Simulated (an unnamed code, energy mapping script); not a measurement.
# MnS2 monolayer: exchange couplings from total energies, part 3 of 3

How strongly do the moments of MnS2 monolayer couple under PBE+U (4 eV)? The plan is to run several orders and fit a Heisenberg model.

PBE with U = 4 eV on Mn d, ortho-atomic projectors; plane waves, U on orthogonalised atomic orbitals unless named otherwise, collinear spin, no spin–orbit coupling.

So far. Step 8 (Run 5 (parallel; cell C, 9 atoms)): The run ends ferromagnetic. For each magnetic atom its energy differs from the parallel run of the first cell by 0.10 meV, an error that one common reference would have brought in. Step 9 (Run 6 (uncompensated ++−; cell C, 9 atoms)): The run ends ferrimagnetic, 46.45 meV a magnetic atom above the parallel order of its cell (energies taken at zero occupation width, not the printed F).

## (10) Parallel start in cell D (12 atoms)

The parallel order again, as the reference for this cell.

The input, input.yaml:

```yaml
crystal:
  lattice:
    - [3.362157862, 0.0, 0.0]
    - [-6.724315724, 11.64685648, 0.0]
    - [0.0, 0.0, 17.614128]
  atoms:
    - { symbol: Mn, position: [0.0, 0.0, 0.5], spin: 4.5 }
    - { symbol: Mn, position: [0.0, 0.25, 0.5], spin: 4.5 }
    - { symbol: Mn, position: [0.0, 0.5, 0.5], spin: 4.5 }
    - { symbol: Mn, position: [0.0, 0.75, 0.5], spin: 4.5 }
    - { symbol: S, position: [0.333333333, 0.166666667, 0.574205] }
    - { symbol: S, position: [0.333333333, 0.416666667, 0.574205] }
    - { symbol: S, position: [0.333333333, 0.666666667, 0.574205] }
    - { symbol: S, position: [0.333333333, 0.916666667, 0.574205] }
    - { symbol: S, position: [0.666666667, 0.083333333, 0.425795] }
    - { symbol: S, position: [0.666666667, 0.333333333, 0.425795] }
    - { symbol: S, position: [0.666666667, 0.583333333, 0.425795] }
    - { symbol: S, position: [0.666666667, 0.833333333, 0.425795] }
magnetization:
  spin_polarized: true
kpoints:
  mp_grid: { grid: [10, 5, 1] }
hamiltonian:
  xc: pbe
  hubbard:
    sites:
      - { species: Mn, l: d, u_eff: 4.0 }
      - { site: 0, l: d, u_eff: 4.0, starting_ns: [{ spin: up, occupation_matrix: mn1_major }, { spin: down, occupation_matrix: mn1_minor }] }
      - { site: 1, l: d, u_eff: 4.0, starting_ns: [{ spin: up, occupation_matrix: mn1_major }, { spin: down, occupation_matrix: mn1_minor }] }
      - { site: 2, l: d, u_eff: 4.0, starting_ns: [{ spin: up, occupation_matrix: mn1_major }, { spin: down, occupation_matrix: mn1_minor }] }
      - { site: 3, l: d, u_eff: 4.0, starting_ns: [{ spin: up, occupation_matrix: mn1_major }, { spin: down, occupation_matrix: mn1_minor }] }
    projectors: ortho-atomic
    occupation_matrices:
      mn1_major:
        matrix:
          - [0.991, 0.0, 0.0, 0.0, 0.0]
          - [0.0, 0.848, 0.0, 0.0, -0.099]
          - [0.0, 0.0, 0.848, -0.099, 0.0]
          - [0.0, 0.0, -0.099, 0.925, 0.0]
          - [0.0, -0.099, 0.0, 0.0, 0.925]
      mn1_minor:
        matrix:
          - [0.063, 0.0, 0.0, 0.0, 0.0]
          - [0.0, 0.262, 0.0, 0.0, 0.135]
          - [0.0, 0.0, 0.262, 0.135, 0.0]
          - [0.0, 0.0, 0.135, 0.168, 0.0]
          - [0.0, 0.135, 0.0, 0.0, 0.168]
scf:
  occupations: { method: fermi_dirac, width: 0.05 }
output:
  eigenvalues: true
```

Started as:

```bash
> dft run input.yaml --threads 4 --pin off --max-ram 8192MiB --backend cpu --events-out ev --progress --plain --runs-dir out
```

Numbers of over 12 decimals in the logs are rounded to 6 here.

The log of the run:

```text
[...]
Crystal: 12 atoms, lattice volume = 689.744 Å³
Basis set: ecut = 420 eV, 13507 PW (Γ)
Bands: 76, of which v1, the nominal top of the filled ones, is band 54 counted from 1 (53 counted from 0)
Symmetry: 16 space group operations
[...]
k-points: 18 of 50
[...]
Starting moments: Σ|m| = 18 μB on 4 of 12 sites
[...]
k-point 1 ↑: bands = [... 50 lower, -3.3033, -3.1751, -2.7995, -2.6683, -2.4399, -2.4303, -2.0770, -1.8445, ... 18 higher]
  k-point 2 ↑: bands = [... 50 lower, -3.1684, -2.9958, -2.9599, -2.7385, -2.3326, -2.3159, -2.0969, -1.7854, ... 18 higher]
  k-point 17 ↓: bands = [... 50 lower, 0.6724, 0.6724, 0.8926, 0.8926, 0.9942, 0.9942, 1.4542, 1.4542, ... 18 higher]
Occupation matrices written to <dir>
[key lines of the parts left out:]
SCF converged after 15 iterations
Magnetization: 12.0001 μB (60.0001 up, 47.9999 down)
Free energy (F): -22809.176072 eV
Fermi energy:    -1.255545 eV
```

Run time: 34 s. Hardware: 4 threads of Arm Neoverse V2, shared host; peak memory 2.6 GiB; 2.2 min of CPU time.

The run ends ferromagnetic. For each magnetic atom its energy differs from the parallel run of the first cell by -0.80 meV, an error that one common reference would have brought in.

## (11) Compensated ++−− start in cell D (12 atoms)

This order reverses 2 of the 6 neighbours at 3.36 Å, 4 of the 6 neighbours at 5.82 Å and 4 of the 6 neighbours at 6.72 Å, counted for an average magnetic atom.

input.yaml: that of step 10 with these lines changed.

```diff
@@ -8,4 +8,4 @@
     - { symbol: Mn, position: [0.0, 0.25, 0.5], spin: 4.5 }
-    - { symbol: Mn, position: [0.0, 0.5, 0.5], spin: 4.5 }
-    - { symbol: Mn, position: [0.0, 0.75, 0.5], spin: 4.5 }
+    - { symbol: Mn, position: [0.0, 0.5, 0.5], spin: -4.5 }
+    - { symbol: Mn, position: [0.0, 0.75, 0.5], spin: -4.5 }
     - { symbol: S, position: [0.333333333, 0.166666667, 0.574205] }
@@ -29,4 +29,4 @@
       - { site: 1, l: d, u_eff: 4.0, starting_ns: [{ spin: up, occupation_matrix: mn1_major }, { spin: down, occupation_matrix: mn1_minor }] }
-      - { site: 2, l: d, u_eff: 4.0, starting_ns: [{ spin: up, occupation_matrix: mn1_major }, { spin: down, occupation_matrix: mn1_minor }] }
-      - { site: 3, l: d, u_eff: 4.0, starting_ns: [{ spin: up, occupation_matrix: mn1_major }, { spin: down, occupation_matrix: mn1_minor }] }
+      - { site: 2, l: d, u_eff: 4.0, starting_ns: [{ spin: up, occupation_matrix: mn1_minor }, { spin: down, occupation_matrix: mn1_major }] }
+      - { site: 3, l: d, u_eff: 4.0, starting_ns: [{ spin: up, occupation_matrix: mn1_minor }, { spin: down, occupation_matrix: mn1_major }] }
     projectors: ortho-atomic
```

The log of the run:

```text
[...]
Crystal: 12 atoms, lattice volume = 689.744 Å³
Basis set: ecut = 420 eV, 13507 PW (Γ)
Bands: 76, of which v1, the nominal top of the filled ones, is band 54 counted from 1 (53 counted from 0)
Symmetry: 4 space group operations
[...]
k-points: 18 of 50
[...]
Starting moments: Σ|m| = 18 μB on 4 of 12 sites
[...]
k-point 1 ↑: bands = [... 50 lower, -2.1916, -2.1522, -1.6195, -1.4987, -0.7225, -0.5024, -0.0959, -0.0054, ... 18 higher]
  k-point 2 ↑: bands = [... 50 lower, -2.2047, -2.0438, -1.8966, -1.6620, -0.6076, -0.4883, -0.1043, 0.0313, ... 18 higher]
  k-point 17 ↓: bands = [... 50 lower, -3.3275, -3.3275, -3.1352, -3.1352, -0.6785, -0.6785, -0.4433, -0.4433, ... 18 higher]
Occupation matrices written to <dir>
[key lines of the parts left out:]
SCF converged after 16 iterations
Magnetization: 0.0000 μB (54.0000 up, 54.0000 down)
Free energy (F): -22809.052458 eV
Fermi energy:    -1.244548 eV
```

It took 19 s on 4 threads; peak memory 2.5 GiB; 76 s of CPU time.

The run ends antiferromagnetic, 29.88 meV a magnetic atom above the parallel order of its cell.

## (12) Uncompensated +++− start in cell D (12 atoms)

This order reverses 2 of the 6 neighbours at 3.36 Å, 3 of the 6 neighbours at 5.82 Å and 2 of the 6 neighbours at 6.72 Å, counted for an average magnetic atom.

input.yaml: that of step 11 with these lines changed.

```diff
@@ -8,3 +8,3 @@
     - { symbol: Mn, position: [0.0, 0.25, 0.5], spin: 4.5 }
-    - { symbol: Mn, position: [0.0, 0.5, 0.5], spin: -4.5 }
+    - { symbol: Mn, position: [0.0, 0.5, 0.5], spin: 4.5 }
     - { symbol: Mn, position: [0.0, 0.75, 0.5], spin: -4.5 }
@@ -29,3 +29,3 @@
       - { site: 1, l: d, u_eff: 4.0, starting_ns: [{ spin: up, occupation_matrix: mn1_major }, { spin: down, occupation_matrix: mn1_minor }] }
-      - { site: 2, l: d, u_eff: 4.0, starting_ns: [{ spin: up, occupation_matrix: mn1_minor }, { spin: down, occupation_matrix: mn1_major }] }
+      - { site: 2, l: d, u_eff: 4.0, starting_ns: [{ spin: up, occupation_matrix: mn1_major }, { spin: down, occupation_matrix: mn1_minor }] }
       - { site: 3, l: d, u_eff: 4.0, starting_ns: [{ spin: up, occupation_matrix: mn1_minor }, { spin: down, occupation_matrix: mn1_major }] }
```

The log of the run:

```text
[...]
Crystal: 12 atoms, lattice volume = 689.744 Å³
Basis set: ecut = 420 eV, 13507 PW (Γ)
Bands: 76, of which v1, the nominal top of the filled ones, is band 54 counted from 1 (53 counted from 0)
Symmetry: 4 space group operations
[...]
k-points: 18 of 50
[...]
Starting moments: Σ|m| = 18 μB on 4 of 12 sites
[...]
k-point 1 ↑: bands = [... 50 lower, -2.6680, -2.5737, -2.4935, -2.1400, -2.0149, -1.5320, -1.4219, -0.9900, ... 18 higher]
  k-point 2 ↑: bands = [... 50 lower, -2.8291, -2.4875, -2.3826, -2.1743, -1.9201, -1.7791, -1.5523, -0.6887, ... 18 higher]
  k-point 17 ↓: bands = [... 50 lower, -3.1492, -0.6852, -0.5355, 0.4852, 0.5307, 0.8679, 0.8866, 1.0108, ... 18 higher]
Occupation matrices written to <dir>
[key lines of the parts left out:]
SCF converged after 21 iterations
Magnetization: 6.0013 μB (57.0006 up, 50.9994 down)
Free energy (F): -22809.032570 eV
Fermi energy:    -1.307047 eV
```

Wall time 39 s (4 threads); peak memory 2.6 GiB.

The run ends ferrimagnetic, 35.38 meV a magnetic atom above the parallel order of its cell (energies taken at zero occupation width, not the printed F).

## (13) Mapping onto a Heisenberg model

Each energy difference is a sum of couplings weighted by the pairs that the order reverses. A few near shells are fitted to the differences by least squares. Energies are those extrapolated to zero occupation width, not the free energies F.

Energies from the parallel order of the same cell:

```csv
order,atoms,energy (meV a magnetic atom),moments (μB),moments kept as typed,"opposed neighbours at 3.36, 5.82, 6.72 Å"
parallel in cell A,6,0.00,3.37,yes,"0, 0, 0"
compensated +− in cell A,6,81.47,3.27,yes,"4, 4, 0"
parallel in cell B,9,0.00,3.37,yes,"0, 0, 0"
uncompensated ++− in cell B,9,61.07,3.23 to 3.30,yes,"4, 0, 4"
parallel in cell C,9,0.00,3.37,yes,"0, 0, 0"
uncompensated ++− in cell C,9,46.45,3.27 to 3.32,yes,"2.67, 4, 2.67"
parallel in cell D,12,0.00,3.37,yes,"0, 0, 0"
compensated ++−− in cell D,12,29.88,3.32,yes,"2, 4, 4"
uncompensated +++− in cell D,12,35.38,3.26 to 3.37,yes,"2, 3, 2"
```

Fitted to E = −Σ J e·e over ordered pairs of unit vectors (J > 0 favours parallel moments):

```csv
pair,distance (Å),neighbours,J (meV)
Mn–Mn,3.36,6,9.40
Mn–Mn,5.82,6,0.774
Mn–Mn,6.72,6,-1.76
```

Adding the shell at 8.90 Å gives 9.2, 0.72, -1.8 and 0.12 meV and a mean-field temperature of 388 K.

Limits of this fit: couplings between layers, chains or clusters are absent from the fit or under 2 % of the largest, so temperatures below mark short-range order.

In mean field these couplings order at 390 K.

## (14) Finite temperature

Mean field ignores fluctuations and overstates the ordering temperature, so the model is also sampled. The heat capacity peaks where order sets in.

Classical unit spins with these couplings on 30×30×1 copies of a cell that holds the lowest order (900 spins), heat-bath sweeps, cooled from random directions, 1004 sweeps to settle and 3014 measured at each temperature, averaged over 4 runs.

```csv
T (K),heat capacity (k_B a spin)
46.8,1.03
80.1,1.11
130,1.22
163,1.42
196,1.56
246,1.24
280,1.03
313,0.80
346,0.65
396,0.48
429,0.42
```

The smoothed heat capacity has a broad peak at 191 K. An isotropic layer has no long-range order above 0 K, so no order parameter is shown.

## (15) What came out

```
lowest order tried                    : parallel
largest fitted value, Mn–Mn at 3.36 Å : 9.40 meV
ordering temperature, mean field      : 390 K
heat-capacity peak, Monte Carlo       : 191 K
```

What this shows: Of the orders tried, MnS2 monolayer prefers parallel moments under PBE+U (4 eV). The largest fitted coupling is the Mn–Mn pair at 3.36 Å, ferromagnetic at 9.4 meV, across a ligand at about 92°. A ferromagnetic sign on a path near 90° is what the Goodenough–Kanamori rules expect, though these runs do not test the mechanism. With 5 differences for 3 couplings the fit misses by 0.46 meV at most, a small part of the spread. In the fitted orders moments change by up to 4.1 % against the parallel run of the same cell, so their size stays put. The fitted couplings above 2 % of the largest link the moments within layers only, where isotropic couplings give no order above 0 K. The peak at 191 K marks where short-range order sets in on this finite lattice; real ordering needs anisotropy.

[Logs and program files are shortened in this print: banners, set-up blocks, solver, clock and traceback lines can be left out without a mark of their own.]

[Logs are printed without paths, hosts, clocks, repeated set-up lines and the standing remarks that a program may print on its own settings, such as how far it seeks lower states.]

[Hosts, paths, dates, database ids (printed as entryN), source tags and the programs' standing remarks are cut or masked in the printed files.]

[Where a cell is said to come from a database of computed structures, the database is the Materials Project.]
